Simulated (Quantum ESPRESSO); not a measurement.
# LiH (Fm-3m): a volume series of phonon spectra, part 4 of 8

Wanted: mode Grüneisen parameters of LiH and a free-energy fit over volumes.

Measurements to reproduce:
- heat capacity C_P per formula unit 28.1 J/mol/K and bulk modulus 33.7 GPa near room temperature (given in “High-Throughput Prediction of Finite-Temperature Properties using the Quasi-Harmonic Approximation”, 2016, arXiv:1603.06924)

Quantum ESPRESSO 7.5; DFT LDA, scalar-relativistic, plane waves, GBRV ultrasoft pseudopotentials.

So far. Step 3 (Relaxation): After the last step pw.x solved the final cell once more on a basis chosen for it, which moves the energy without moving the atoms. Step 4 (Self-consistent run): On a basis chosen for the relaxed cell the pressure is -0.005 GPa, small enough for phonons.

The database entry behind the starting cell differs from later determinations by our own check (the deuteride, about 0.2 % short), so it need not match the best structure at ambient conditions.

### 5. Zone-centre response

In a polar crystal the Born charges and ε∞ give the long-range dipole term that a finite supercell misses.

File ph.in:

```
phonons
 &inputph
    prefix='x',
    outdir='./tmp',
    fildyn='x.dyn',
    tr2_ph=1.0d-18,
    epsil=.true.,
 /
0.000000000 0.000000000 0.000000000
```

File scf.in:

```
 &control
    calculation='scf',
    prefix='x',
    outdir='./tmp',
    pseudo_dir='./pseudo',
    tprnfor=.true.,
    tstress=.true.,
 /
 &system
    ibrav=0,
    nat=2,
    ntyp=2,
    ecutwfc=45.0,
    ecutrho=270.0,
    occupations='fixed',
    nbnd=4,
 /
 &electrons
    conv_thr=1.0d-12,
    mixing_beta=0.7,
    electron_maxstep=100,
 /
ATOMIC_SPECIES
 Li      6.9400  Li.upf
 H       1.0080  H.upf
CELL_PARAMETERS angstrom
     0.000000000    1.955100079    1.955100079
     1.955100079    0.000000000    1.955100079
     1.955100079    1.955100079    0.000000000
ATOMIC_POSITIONS crystal
 Li     0.000000000   0.000000000   0.000000000
 H      0.500000000   0.500000000   0.500000000
K_POINTS automatic
 12 12 12 0 0 0
```

Launch:

```bash
OMP_NUM_THREADS=1 mpirun -n 8 ph.x -nk 8 -in ph.in > ph.out
```

Log:

```text
[banner, memory and clock lines left out]
Program PHONON v.7.5

     ./tmp/x.save/

     IMPORTANT: XC functional enforced from input :
     Exchange-correlation= PZ
                           (   1   1   0   0   0   0   0)
     Any further DFT definition will be discarded
     Please, verify this is what you really want

     G-vector sticks info

     Reading collected, re-writing distributed wavefunctions in ./tmp/

     Number and degeneracy of irreps per q-point
       N         xq(1)         xq(2)         xq(3)   N irreps
       1   0.000000000   0.000000000   0.000000000       2
        3   3

     Calculation of q =    0.0000000   0.0000000   0.0000000

     phonons

     bravais-lattice index     =            0
     lattice parameter (alat)  =       5.2250  a.u.
     unit-cell volume          =     100.8634 (a.u.)^3
     number of atoms/cell      =            2
     number of atomic types    =            2
     kinetic-energy cut-off    =      45.0000  Ry
     charge density cut-off    =     270.0000  Ry
     convergence threshold     =      1.0E-18
     beta                      =       0.7000
     number of iterations used =            4
     Exchange-correlation= PZ
                           (   1   1   0   0   0   0   0)

     celldm(1)=    5.22496  celldm(2)=    0.00000  celldm(3)=    0.00000
     celldm(4)=    0.00000  celldm(5)=    0.00000  celldm(6)=    0.00000

     crystal axes: (cart. coord. in units of alat)
               a(1) = (  0.0000  0.7071  0.7071 )
               a(2) = (  0.7071  0.0000  0.7071 )
               a(3) = (  0.7071  0.7071  0.0000 )

     reciprocal axes: (cart. coord. in units 2 pi/alat)
               b(1) = ( -0.7071  0.7071  0.7071 )
               b(2) = (  0.7071 -0.7071  0.7071 )
               b(3) = (  0.7071  0.7071 -0.7071 )

     Atoms inside the unit cell:

     Cartesian axes

     site n.  atom      mass           positions (alat units)
        1  Li      6.9400   tau(    1) = (    0.00000    0.00000    0.00000  )
        2  H       1.0080   tau(    2) = (    0.70711    0.70711    0.70711  )

     Computing dynamical matrix for
                    q = (   0.0000000   0.0000000   0.0000000 )

     49 Sym.Ops. (with q -> -q+G )

     G cutoff =  186.7109  (   7631 G-vectors)     FFT grid: ( 27, 27, 27)
     G cutoff =  124.4740  (   4111 G-vectors)  smooth grid: ( 24, 24, 24)
     number of k points=    72
                       cart. coord. in units 2pi/alat
        k(    1) = (   0.0000000   0.0000000   0.0000000), wk =   0.0011574
        k(    2) = (   0.0589256   0.0589256  -0.0589256), wk =   0.0092593
        k(    3) = (   0.1178511   0.1178511  -0.1178511), wk =   0.0092593
        k(    4) = (   0.1767767   0.1767767  -0.1767767), wk =   0.0092593
        k(    5) = (   0.2357023   0.2357023  -0.2357023), wk =   0.0092593
        k(    6) = (   0.2946278   0.2946278  -0.2946278), wk =   0.0092593
        k(    7) = (  -0.3535534  -0.3535534   0.3535534), wk =   0.0046296
        k(    8) = (   0.1178511   0.0000000  -0.0000000), wk =   0.0069444
        k(    9) = (   0.1767767   0.0589256  -0.0589256), wk =   0.0277778
        k(   10) = (   0.2357023   0.1178511  -0.1178511), wk =   0.0277778
        k(   11) = (   0.2946278   0.1767767  -0.1767767), wk =   0.0277778
        k(   12) = (   0.3535534   0.2357023  -0.2357023), wk =   0.0277778
        k(   13) = (  -0.2946278  -0.4124790   0.4124790), wk =   0.0277778
        k(   14) = (  -0.2357023  -0.3535534   0.3535534), wk =   0.0277778
        k(   15) = (  -0.1767767  -0.2946278   0.2946278), wk =   0.0277778
        k(   16) = (  -0.1178511  -0.2357023   0.2357023), wk =   0.0277778
[...]
k(   65) = (  -0.2357023  -0.4714045   0.7071068), wk =   0.0277778
        k(   66) = (  -0.1767767  -0.4124790   0.6481812), wk =   0.0555556
        k(   67) = (  -0.1178511  -0.3535534   0.5892557), wk =   0.0277778
        k(   68) = (  -0.1178511  -0.4714045   0.7071068), wk =   0.0277778
        k(   69) = (  -0.0589256  -0.4124790   0.6481812), wk =   0.0555556
        k(   70) = (   0.0000000  -0.3535534   0.5892557), wk =   0.0277778
        k(   71) = (  -0.7071068   0.2357023   0.0000000), wk =   0.0138889
        k(   72) = (  -0.7071068   0.3535534   0.0000000), wk =   0.0069444

     PseudoPot. # 1 for Li read from file:
     ./pseudo/Li.upf
     Pseudo is Ultrasoft, Zval =  3.0
     Using radial grid of  751 points,  5 beta functions with:
                l(1) =   0
                l(2) =   0
                l(3) =   0
                l(4) =   1
                l(5) =   1
     Q(r) pseudized with 10 coefficients,  rinner =    1.150   1.150   1.150

     PseudoPot. # 2 for H  read from file:
     ./pseudo/H.upf
     Pseudo is Ultrasoft, Zval =  1.0
     Using radial grid of  615 points,  2 beta functions with:
                l(1) =   0
                l(2) =   0
     Q(r) pseudized with  8 coefficients,  rinner =    0.700

     Mode symmetry, O_h (m-3m)  point group:

     Electric field:
     Dielectric constant
     Born effective charges as d Force / d E

     Atomic displacements:
     There are    2 irreducible representations

     Representation     1      3 modes -  To be done

     Representation     2      3 modes -  To be done

     Alpha used in Ewald sum =   2.8000

     Electric Fields Calculation

      thresh= 1.000E-02 alpha_mix =  0.700 |ddv_scf|^2 =  3.590E-08

      thresh= 1.895E-05 alpha_mix =  0.700 |ddv_scf|^2 =  1.733E-09

      thresh= 4.163E-06 alpha_mix =  0.700 |ddv_scf|^2 =  1.214E-11

      thresh= 3.485E-07 alpha_mix =  0.700 |ddv_scf|^2 =  1.511E-14

      thresh= 1.229E-08 alpha_mix =  0.700 |ddv_scf|^2 =  9.597E-17

      thresh= 9.797E-10 alpha_mix =  0.700 |ddv_scf|^2 =  3.785E-19

     End of electric fields calculation

          Dielectric constant in cartesian axis

          (       5.015981214       0.000000000      -0.000000000 )
          (      -0.000000000       5.015981214       0.000000000 )
          (      -0.000000000       0.000000000       5.015981214 )

          Effective charges (d Force / dE) in cartesian axis without acoustic sum rule applied (asr)

           atom    1  Li    Mean Z*:        1.02094
      Ex  (        1.02094       -0.00000       -0.00000 )
      Ey  (       -0.00000        1.02094       -0.00000 )
      Ez  (       -0.00000       -0.00000        1.02094 )
           atom    2  H     Mean Z*:       -1.02715
      Ex  (       -1.02715        0.00000       -0.00000 )
      Ey  (       -0.00000       -1.02715       -0.00000 )
      Ez  (       -0.00000       -0.00000       -1.02715 )

          Effective charges Sum: Mean:       -0.00621
             -0.00621       -0.00000       -0.00000
             -0.00000       -0.00621       -0.00000
             -0.00000       -0.00000       -0.00621

          Effective charges (d Force / dE) in cartesian axis with asr applied:
           atom    1  Li    Mean Z*:        1.02405
      E*x (        1.02405       -0.00000        0.00000 )
      E*y (        0.00000        1.02405        0.00000 )
      E*z (       -0.00000        0.00000        1.02405 )
           atom    2  H     Mean Z*:       -1.02405
      E*x (       -1.02405        0.00000       -0.00000 )
      E*y (       -0.00000       -1.02405       -0.00000 )
      E*z (        0.00000       -0.00000       -1.02405 )

     Representation #   1 modes #   1   2   3

     Self-consistent Calculation

      thresh= 1.000E-02 alpha_mix =  0.700 |ddv_scf|^2 =  1.063E-08

      thresh= 1.031E-05 alpha_mix =  0.700 |ddv_scf|^2 =  4.475E-10

      thresh= 2.115E-06 alpha_mix =  0.700 |ddv_scf|^2 =  9.368E-13

      thresh= 9.679E-08 alpha_mix =  0.700 |ddv_scf|^2 =  3.015E-15

      thresh= 5.491E-09 alpha_mix =  0.700 |ddv_scf|^2 =  3.900E-17

      thresh= 6.245E-10 alpha_mix =  0.700 |ddv_scf|^2 =  2.506E-19

     End of self-consistent calculation

     Convergence has been achieved

     Representation #   2 modes #   4   5   6

     Self-consistent Calculation

      thresh= 1.000E-02 alpha_mix =  0.700 |ddv_scf|^2 =  4.223E-07

      thresh= 6.499E-05 alpha_mix =  0.700 |ddv_scf|^2 =  2.013E-08

      thresh= 1.419E-05 alpha_mix =  0.700 |ddv_scf|^2 =  2.331E-11

      thresh= 4.828E-07 alpha_mix =  0.700 |ddv_scf|^2 =  6.100E-14

      thresh= 2.470E-08 alpha_mix =  0.700 |ddv_scf|^2 =  1.644E-15

      thresh= 4.055E-09 alpha_mix =  0.700 |ddv_scf|^2 =  3.103E-18

      thresh= 1.761E-10 alpha_mix =  0.700 |ddv_scf|^2 =  7.933E-22

     End of self-consistent calculation

     Convergence has been achieved

     Number of q in the star =    1
     List of q in the star:
          1   0.000000000   0.000000000   0.000000000

          Dielectric constant in cartesian axis

          (       5.015981214       0.000000000      -0.000000000 )
          (      -0.000000000       5.015981214       0.000000000 )
          (      -0.000000000       0.000000000       5.015981214 )

          Effective charges (d Force / dE) in cartesian axis without acoustic sum rule applied (asr)

           atom    1  Li    Mean Z*:        1.02094
      Ex  (        1.02094       -0.00000       -0.00000 )
      Ey  (       -0.00000        1.02094       -0.00000 )
      Ez  (       -0.00000       -0.00000        1.02094 )
           atom    2  H     Mean Z*:       -1.02715
      Ex  (       -1.02715        0.00000       -0.00000 )
      Ey  (       -0.00000       -1.02715       -0.00000 )
      Ez  (       -0.00000       -0.00000       -1.02715 )

          Effective charges Sum: Mean:       -0.00621
             -0.00621       -0.00000       -0.00000
             -0.00000       -0.00621       -0.00000
             -0.00000       -0.00000       -0.00621

          Effective charges (d Force / dE) in cartesian axis with asr applied:
           atom    1  Li    Mean Z*:        1.02405
      E*x (        1.02405       -0.00000        0.00000 )
      E*y (        0.00000        1.02405        0.00000 )
      E*z (       -0.00000        0.00000        1.02405 )
           atom    2  H     Mean Z*:       -1.02405
      E*x (       -1.02405        0.00000       -0.00000 )
      E*y (       -0.00000       -1.02405       -0.00000 )
      E*z (        0.00000       -0.00000       -1.02405 )

     Diagonalizing the dynamical matrix

     q = (    0.000000000   0.000000000   0.000000000 )

 **************************************************************************
     freq (    1) =      -0.420817 [THz] =     -14.036940 [cm-1]
     freq (    2) =      -0.420817 [THz] =     -14.036940 [cm-1]
     freq (    3) =      -0.420817 [THz] =     -14.036940 [cm-1]
     freq (    4) =      19.433977 [THz] =     648.247684 [cm-1]
     freq (    5) =      19.433977 [THz] =     648.247684 [cm-1]
     freq (    6) =      19.433977 [THz] =     648.247684 [cm-1]
 **************************************************************************

     Mode symmetry, O_h (m-3m)  point group:

     freq (   1-   3) =        -14.0  [cm-1]   --> T_1u G_15  G_4- I
     freq (   4-   6) =        648.2  [cm-1]   --> T_1u G_15  G_4- I
```

It took 6 s on 8 MPI ranks of Arm Neoverse V1, shared host.

This step gave:

| Item | Value |
| --- | --- |
| Γ frequencies | -14.04, -14.04, -14.04, 648.2, 648.2, 648.2 cm⁻¹ (negative: imaginary) |
| Γ symmetry | T_1u G_15 G_4- I, T_1u G_15 G_4- I, T_1u G_15 G_4- I, T_1u G_15 G_4- I, T_1u G_15 G_4- I, T_1u G_15 G_4- I |

ε∞:

```
5.02 0.00 0.00
0.00 5.02 0.00
0.00 0.00 5.02
```

Born charge (rows field, columns displacement), before the sum rule (e), principal values of the symmetric part by kind of site:

```tsv
atom	atoms with these values	low	middle	high	mean
Li1	1	1.02	1.02	1.02	1.02
H2	1	-1.03	-1.03	-1.03	-1.03
```

In full for H2:

```
-1.03  0.00  0.00
 0.00 -1.03  0.00
 0.00  0.00 -1.03
```

The Born charges sum to zero within 0.0062 e; the rest is removed before use. Acoustic frequencies in this log differ from zero by the error of the sum rule, which ph.x does not impose.

[end of part 4 of 8]

[Logs are printed without paths, hosts, clocks, repeated set-up lines and the standing remarks that a program may print on its own settings, such as how far it seeks lower states.]

[Hosts, paths, dates, database ids (printed as entryN), source tags and the programs' standing remarks are cut or masked in the printed files.]

[A step with changed settings may run another functional than the one named; its input shows which.]

[Pressures of single members of a volume series are the stress at the run's cutoff; with an incomplete basis they can lie off −dE/dV of the same runs, and they are not shown converged.]
